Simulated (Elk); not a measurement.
# Magnetic state of HfCo from several starts, part 2 of 3

Aim: find out whether HfCo carries moments, and which collinear order costs least.

Elk 11.2.3 (patched build); PBE; all-electron APW+lo, Dirac cores, scalar-relativistic bands.

So far. Step 2 (Start 1: ferro +): After 23 cycles the largest moment stands at 1.01 μB.

### 3. Order 2, typed as antiferro q=(0,1/2,1/2) +-

An opposed order shows whether the pairs that it reverses prefer unlike signs.

This order needs a doubled cell of 4 atoms. Its mesh is chosen so that both cells sample the same points.

The input, elk.in:

```
tasks
  0

xctype
  20

rgkmax
  7.0

nempty
  14

swidth
  0.005

reducebf
  0.5

epsengy
  1e-05

maxscl
  100

lmaxi
  3

lmaxapw
  6

lmaxo
  4

nrmtscf
  0.5

stype
  0

spinpol
  .true.

sppath
  './'

avec
  5.97909345832 0.00000000000 0.00000000000
  0.00000000000 11.95818691663 0.00000000000
  0.00000000000 5.97909345832 5.97909345832

atoms
  2
  'Hf.in'
  2
  0.5000000000 0.0000000000 0.5000000000   0.000000 0.000000 0.000000
  0.5000000000 0.5000000000 0.5000000000   0.000000 0.000000 0.000000
  'Co.in'
  2
  0.0000000000 0.0000000000 0.0000000000   0.000000 0.000000 -0.150000
  0.0000000000 0.5000000000 0.0000000000   0.000000 0.000000 0.150000

ngridk
  8 4 8
```

On the command line:

```console
$ OMP_NUM_THREADS=2 elk
```

Numbers of over 12 decimals in the logs are rounded to 6 here.

Log:

```text
Info(gndstate): no moment of its own; a second start begins; STATE.OUT holds the state before
Info(gndstate): the second start gave no lower state; one of another order, or behind a
 stronger field, isn't excluded
Warning(gndstate): core states of species 2 leak from the muffin-tin :   0.5182735975E-03

--- INFO.OUT ---
┌─────────────────────────┐
│ Elk code version 11.2.3 │
└─────────────────────────┘

All units are atomic (Hartree, Bohr, etc.)

┌─────────────────────────────────────────────────┐
│ Ground-state run starting from atomic densities │
└─────────────────────────────────────────────────┘

Lattice vectors :
   5.979093458       0.000000000       0.000000000
   0.000000000       11.95818692       0.000000000
   0.000000000       5.979093458       5.979093458

Species : 1 (Hf)
 parameters loaded from : Hf.in
 name : hafnium
 nuclear charge    :   -72.00000000
 electronic charge :    72.00000000
 atomic mass :    325367.3659
 muffin-tin radius :    2.761255984
 number of radial points in muffin-tin :    349
 inner part over the whole radius :   0.9929157764E-02
 number on inner part of muffin-tin    :    246
 approximate nuclear radius :   0.1000320365E-03
 number of mesh points to nuclear radius :    121
 atomic positions (lattice), magnetic fields (Cartesian) :
  1 :   0.00000000  0.00000000  0.00000000    0.00000000  0.00000000  0.00000000
  2 :   0.00000000  0.50000000  0.00000000    0.00000000  0.00000000  0.00000000

Species : 2 (Co)
 parameters loaded from : Co.in
 name : cobalt
 nuclear charge    :   -27.00000000
 electronic charge :    27.00000000
 atomic mass :    107428.6517
 muffin-tin radius :    2.366790843
 number of radial points in muffin-tin :    249
 inner part over the whole radius :   0.9674941302E-02
 number on inner part of muffin-tin    :    172
 approximate nuclear radius :   0.7243775530E-04
 number of mesh points to nuclear radius :     76
 atomic positions (lattice), magnetic fields (Cartesian) :
  1 :   0.50000000  0.00000000  0.50000000    0.00000000  0.00000000 -0.15000000
  2 :   0.50000000  0.50000000  0.50000000    0.00000000  0.00000000  0.15000000

Total number of atoms per unit cell :    4
Total muffin-tin volume :    287.4460220
 ratio of muffin-tin to unit cell volume :   0.6723885069

Spin treatment :
 spin-polarised
 global magnetic field (Cartesian) :    0.000000000       0.000000000       0.000000000
 collinear magnetisation in z-direction

Number of Bravais lattice symmetries :   16
Number of crystal symmetries         :   32
Crystal has inversion symmetry
Real symmetric eigensolver will be used

k-point grid :      8     4     8
k-point offset :    0.000000000       0.000000000       0.000000000
k-point set is reduced with full crystal symmetry group
Total number of k-points :       45

Muffin-tin radius times maximum |G+k| :    7.000000000
 using average radius
Maximum |G+k| for APW functions       :    2.730084275
Maximum (1/2)|G+k|²                   :    3.726680073
Maximum |G| for potential and density :    12.00000000
Constant for pseudocharge density :    8
 order of it for each species :   13  13
 order of it for pair densities of each species (exact exchange by exxq0 0: 13) :   11   8
Radial integration step length :    1

G-vector grid sizes :     24    48    35
Number of G-vectors :    12451

Maximum angular momentum used for
 APW functions            :    6
 outer part of muffin-tin :    4
 inner part of muffin-tin :    3

Number of empty states         :     56
Total number of valence states :    196
Total number of core states    :    116

Third-order local-orbitals added for an l without core states : T
Total number of local-orbitals :    112

Exchange-correlation functional :     20     0     0
 Perdew-Burke-Ernzerhof, Phys. Rev. Lett. 77, 3865 (1996)
 gradient requirement :    1
 generalised gradient approximation (GGA)

Smearing type :    0
 Gaussian
Smearing width :   0.5000000000E-02
Effective electronic temperature (K) :    1578.875124

Mixing type :    3
 Broyden mixing, J. Phys. A: Math. Gen. 17, L317 (1984)

Kohn-Sham potential initialised from atomic data

┌──────────────────────────────┐
│ Self-consistent loop started │
└──────────────────────────────┘

┌─────────────────┐
│ Loop number : 1 │
└─────────────────┘

Energies :
 Fermi                       :     0.201662
 sum of occupied eigenvalues :     -20083.631380417
 electron kinetic            :      36605.383646884
 core electron kinetic       :      35257.970833415
 Coulomb                     :     -68848.336520938
 Coulomb potential           :     -55721.526719852
 nuclear-nuclear             :     -3327.4052647784
 electron-nuclear            :     -75405.473886325
 Hartree                     :      9884.5426301648
 Madelung                    :     -40987.573161012
 xc potential                :     -967.36270225601
 xc effective B-field        :    -0.54734548973695E-01
 external B-field            :      0.000000
 exchange                    :     -728.63243408241
 correlation                 :     -11.222460296644
 electron entropic           :    -0.12816329718156E-02
 total energy                :     -32982.809050066
 (external B-field energy excluded from total)

Density of states at Fermi energy :    102.5306377
 (states/Hartree/unit cell)

Estimated indirect band gap :   0.8805808585E-03
 from k-point 16 to k-point 44
Estimated direct band gap   :   0.3343621603E-02
 at k-point 44

Charges :
 core                        :    116.0000000
 valence                     :    82.00000000
 interstitial                :    4.333327718
 muffin-tins (core leakage)
  species : 1 (Hf)
   atom 1                    :    69.85776092     ( -0.6738203060E-04)
   atom 2                    :    69.85776092     ( -0.6738203060E-04)
  species : 2 (Co)
   atom 1                    :    26.97557522     (  0.5137387116E-03)
   atom 2                    :    26.97557522     (  0.5137387116E-03)
 total in muffin-tins        :    193.6666723
 total calculated charge     :    197.9839522
 total charge                :    198.0000000
 error                       :   0.1604777358E-01

Moments :
 interstitial                :  -0.4980987868E-17
 muffin-tins
  species : 1 (Hf)
   atom 1                    :   0.8390612562E-21
   atom 2                    :  -0.8390612562E-21
  species : 2 (Co)
   atom 1                    :    1.057707448
   atom 2                    :   -1.057707448
 total in muffin-tins        :    0.000000000
 total moment                :  -0.4980987868E-17

[... earlier loops left out ...]

┌──────────────────┐
│ Loop number : 77 │
└──────────────────┘

Energies :
 Fermi                       :     0.340130
 sum of occupied eigenvalues :     -20069.920952629
 electron kinetic            :      36606.302836030
 core electron kinetic       :      35258.010480364
 Coulomb                     :     -68849.717633637
 Coulomb potential           :     -55710.308464774
 nuclear-nuclear             :     -3327.4052647784
 electron-nuclear            :     -75419.677966423
 Hartree                     :      9897.3655975643
 Madelung                    :     -40994.563401250
 xc potential                :     -965.91532388500
 xc effective B-field        :    -0.10337762910348E-09
 external B-field            :      0.000000
 exchange                    :     -728.02272817402
 correlation                 :     -11.230656567971
 electron entropic           :    -0.15239455587972E-02
 total energy                :     -32982.669706295
 (external B-field energy excluded from total)

Density of states at Fermi energy :    121.9156447
 (states/Hartree/unit cell)

Estimated indirect band gap :   0.5760713359E-02
 from k-point 42 to k-point 21
Estimated direct band gap   :   0.8948715590E-02
 at k-point 40

Charges :
 core                        :    116.0000000
 valence                     :    82.00000000
 interstitial                :    4.577601510
 muffin-tins (core leakage)
  species : 1 (Hf)
   atom 1                    :    70.45863531     ( -0.6741492520E-04)
   atom 2                    :    70.45863531     ( -0.6741492520E-04)
  species : 2 (Co)
   atom 1                    :    26.25256394     (  0.5182735975E-03)
   atom 2                    :    26.25256394     (  0.5182735975E-03)
 total in muffin-tins        :    193.4223985
 total calculated charge     :    197.9846822
 total charge                :    198.0000000
 error                       :   0.1531775853E-01

Moments :
 interstitial                :   0.4631756599E-22
 muffin-tins
  species : 1 (Hf)
   atom 1                    :   0.3421336204E-23
   atom 2                    :  -0.3421336204E-23
  species : 2 (Co)
   atom 1                    :  -0.4091604111E-04
   atom 2                    :   0.4091604111E-04
 total in muffin-tins        :    0.000000000
 total moment                :   0.4631756599E-22

┌──────────────────────────────┐
│ Self-consistent loop stopped │
└──────────────────────────────┘

Warning : core states of species 2 leak from the muffin-tin :   0.5182735975E-03

Wrote STATE.OUT
```

Elapsed: 7 min, on 2 threads of Arm Neoverse V2, shared host; peak memory 0.15 GiB.

The moments died away, and this build then starts once more from a stronger push, within the same count of loops. That gave no lower state.

The spin moment in the muffin-tin sphere vanishes on all atoms.

Read from the output:

```yaml
final_state: non-magnetic
```

It lies 22.4 meV a seeded atom over the first start.

### 4. Order 3, typed as antiferro q=(0,0,1/2) +-

An opposed order shows whether the pairs that it reverses prefer unlike signs.

The cell is doubled to 4 atoms to hold this order. Its mesh is chosen so that both cells sample the same points.

The input, elk.in:

```
tasks
  0

xctype
  20

rgkmax
  7.0

nempty
  14

swidth
  0.005

reducebf
  0.5

epsengy
  1e-05

maxscl
  100

lmaxi
  3

lmaxapw
  6

lmaxo
  4

nrmtscf
  0.5

stype
  0

spinpol
  .true.

sppath
  './'

avec
  5.97909345832 0.00000000000 0.00000000000
  0.00000000000 5.97909345832 0.00000000000
  0.00000000000 0.00000000000 11.95818691663

atoms
  2
  'Hf.in'
  2
  0.5000000000 0.5000000000 0.2500000000   0.000000 0.000000 0.000000
  0.5000000000 0.5000000000 0.7500000000   0.000000 0.000000 0.000000
  'Co.in'
  2
  0.0000000000 0.0000000000 0.0000000000   0.000000 0.000000 -0.150000
  0.0000000000 0.0000000000 0.5000000000   0.000000 0.000000 0.150000

ngridk
  8 8 4
```

On the command line:

```console
$ OMP_NUM_THREADS=2 elk
```

Log:

```text
Warning(gndstate): too few loops for a start from a stronger field : 100
 a state with a moment may lie lower: a larger maxscl lets the run look
Warning(gndstate): core states of species 2 leak from the muffin-tin :   0.5182446684E-03
Warning(gndstate): a run that a magnetic field began ends without a moment :   0.6917638926E-03
 a state with one may lie lower: start from a stronger field (bfieldc or bfcmt of 10)

--- INFO.OUT ---
┌─────────────────────────┐
│ Elk code version 11.2.3 │
└─────────────────────────┘

[...]
atom 2                    :    0.000000000
  species : 2 (Co)
   atom 1                    :   0.6917638926E-03
   atom 2                    :  -0.6917638926E-03
 total in muffin-tins        :    0.000000000
 total moment                :  -0.3472217667E-19

┌──────────────────────────────┐
│ Self-consistent loop stopped │
└──────────────────────────────┘

Warning : core states of species 2 leak from the muffin-tin :   0.5182446684E-03

Warning : a run that a magnetic field began ends without a moment :   0.6917638926E-03
 a state with one may lie lower: start from a stronger field (bfieldc or bfcmt of 10)

Wrote STATE.OUT

[key lines of the parts left out:]
total energy                :     -32982.669744736
```

Wall time 6.1 min (2 threads); peak memory 0.14 GiB; 12 min of CPU time.

Spin moment in the muffin-tin sphere by atom:

```
atom  spin moment in the muffin-tin sphere (μB)
 Hf1                                     0.0000
 Hf2                                     0.0000
 Co3                                     0.0007
 Co4                                    -0.0007
```

Numbers from this step:

```yaml
final_state: non-magnetic
```

It lies 21.8 meV a seeded atom over the first start.

### 5. Run 4 (antiferro q=(1/2,1/2,1/2) +-)

Another pattern of signs weighs the neighbour shells otherwise.

The cell is doubled to 4 atoms to hold this order. Its mesh is chosen so that both cells sample the same points.

The input, elk.in:

```
tasks
  0

xctype
  20

rgkmax
  7.0

nempty
  14

swidth
  0.005

reducebf
  0.5

epsengy
  1e-05

maxscl
  100

lmaxi
  3

lmaxapw
  6

lmaxo
  4

nrmtscf
  0.5

stype
  0

spinpol
  .true.

sppath
  './'

avec
  11.95818691663 0.00000000000 0.00000000000
  5.97909345832 5.97909345832 0.00000000000
  5.97909345832 0.00000000000 5.97909345832

atoms
  2
  'Hf.in'
  2
  0.7500000000 0.5000000000 0.5000000000   0.000000 0.000000 0.000000
  0.2500000000 0.5000000000 0.5000000000   0.000000 0.000000 0.000000
  'Co.in'
  2
  0.0000000000 0.0000000000 0.0000000000   0.000000 0.000000 -0.150000
  0.5000000000 0.0000000000 0.0000000000   0.000000 0.000000 0.150000

ngridk
  4 8 8
```

On the command line:

```console
$ OMP_NUM_THREADS=2 elk
```

Log:

```text
Info(gndstate): no moment of its own; a second start begins; STATE.OUT holds the state before
Info(gndstate): the second start gave no lower state; one of another order, or behind a
 stronger field, isn't excluded
Warning(gndstate): core states of species 2 leak from the muffin-tin :   0.5182420104E-03

--- INFO.OUT ---
┌─────────────────────────┐
│ Elk code version 11.2.3 │
└─────────────────────────┘

All units are atomic (Hartree, Bohr, etc.)

┌─────────────────────────────────────────────────┐
[...]
error                       :   0.2138103835E-01

Moments :
 interstitial                :  -0.1865471835E-21
 muffin-tins
  species : 1 (Hf)
   atom 1                    :  -0.3627900118E-24
   atom 2                    :   0.3627900118E-24
  species : 2 (Co)
   atom 1                    :  -0.4963981972E-03
   atom 2                    :   0.4963981972E-03
 total in muffin-tins        :    0.000000000
 total moment                :  -0.1865471835E-21

┌──────────────────────────────┐
│ Self-consistent loop stopped │
└──────────────────────────────┘

Warning : core states of species 2 leak from the muffin-tin :   0.5182420104E-03

Wrote STATE.OUT

[key lines of the parts left out:]
total energy                :     -32982.669732243
```

It took 3.4 min on 2 threads; peak memory 0.12 GiB.

The moments died away, and this build then starts once more from a stronger push, within the same count of loops. That gave no lower state.

This step gave:

| Quantity | Value |
| --- | --- |
| final state | non-magnetic |

It lies 22.0 meV a seeded atom over the first start.

### 6. Run 5 (no spin polarisation)

A run without seeds gives the energy of the state without moments.

The input, elk.in:

```
tasks
  0

xctype
  20

rgkmax
  7.0

nempty
  14

swidth
  0.005

epsengy
  1e-05

maxscl
  100

lmaxi
  3

lmaxapw
  6

lmaxo
  4

nrmtscf
  0.5

stype
  0

sppath
  './'

avec
  5.97909345832 0.00000000000 0.00000000000
  0.00000000000 5.97909345832 0.00000000000
  0.00000000000 0.00000000000 5.97909345832

atoms
  2
  'Hf.in'
  1
  0.5000000000 0.5000000000 0.5000000000   0.000000 0.000000 0.000000
  'Co.in'
  1
  0.0000000000 0.0000000000 0.0000000000   0.000000 0.000000 0.000000

ngridk
  8 8 8
```

On the command line:

```console
$ OMP_NUM_THREADS=2 elk
```

Log:

```text
Warning(gndstate): core states of species 2 leak from the muffin-tin :   0.5182378362E-03

--- INFO.OUT ---
┌─────────────────────────┐
│ Elk code version 11.2.3 │
└─────────────────────────┘

All units are atomic (Hartree, Bohr, etc.)

┌─────────────────────────────────────────────────┐
│ Ground-state run starting from atomic densities │
└─────────────────────────────────────────────────┘

Lattice vectors :
   5.979093458       0.000000000       0.000000000
   0.000000000       5.979093458       0.000000000
[...]
interstitial                :    2.287969739
 muffin-tins (core leakage)
  species : 1 (Hf)
   atom 1                    :    70.45938243     ( -0.6741487498E-04)
  species : 2 (Co)
   atom 1                    :    26.25264784     (  0.5182378362E-03)
 total in muffin-tins        :    96.71203026
 total calculated charge     :    98.99516233
 total charge                :    99.00000000
 error                       :   0.4837667498E-02

┌──────────────────────────────┐
│ Self-consistent loop stopped │
└──────────────────────────────┘

Warning : core states of species 2 leak from the muffin-tin :   0.5182378362E-03

Wrote STATE.OUT

[key lines of the parts left out:]
total energy                :     -16491.334879546
```

Wall time 4.6 s (2 threads); peak memory 0.05 GiB; 8.1 s of CPU time.

This step gave:

```
density of states at the Fermi level : 2.240 states/eV/cell
final state                          : non-magnetic (no spin polarisation)
```

It lies 21.6 meV a seeded atom over the first start.

### 7. The states side by side

These are free energies at a smearing of 0.136 eV, so its entropy term is in the differences. They are divided by the number of seeded atoms, so that cells of unlike size compare. Wavevectors q in the names are fractions of the reciprocal vectors of the first run's cell.

Orders:

```
                       start    final state  typed order kept  energy over the lowest (meV a seeded atom)  largest sphere moment (μB)  net moment (μB a primitive cell)  DOS at the Fermi level (states/eV a primitive cell)  mesh matched  CPU time (s)
                     ferro +  ferromagnetic               yes                                           0                        1.01                            0.8737                                                1.435           yes         42.33
  antiferro q=(0,1/2,1/2) +-   non-magnetic                no                                       22.35                           0                                 0                                                 2.24           yes         824.1
    antiferro q=(0,0,1/2) +-   non-magnetic                no                                       21.83                     6.92e-4                                 0                                                 2.24           yes         716.1
antiferro q=(1/2,1/2,1/2) +-   non-magnetic                no                                          22                     4.96e-4                                 0                                                 2.24           yes         388.1
        no spin polarisation   non-magnetic                 -                                       21.63                           0                                 0                                                 2.24           yes          8.14
```

(Continued in part 3 of 3.)

[Logs and program files are shortened in this print: banners, set-up blocks, solver, clock and traceback lines can be left out without a mark of their own.]

[Logs are printed without paths, hosts, clocks, repeated set-up lines and the standing remarks that a program may print on its own settings, such as how far it seeks lower states.]

[Hosts, paths, dates, database ids (printed as entryN), source tags and the programs' standing remarks are cut or masked in the printed files.]

[Where a cell is said to come from a database of computed structures, the database is the Materials Project.]
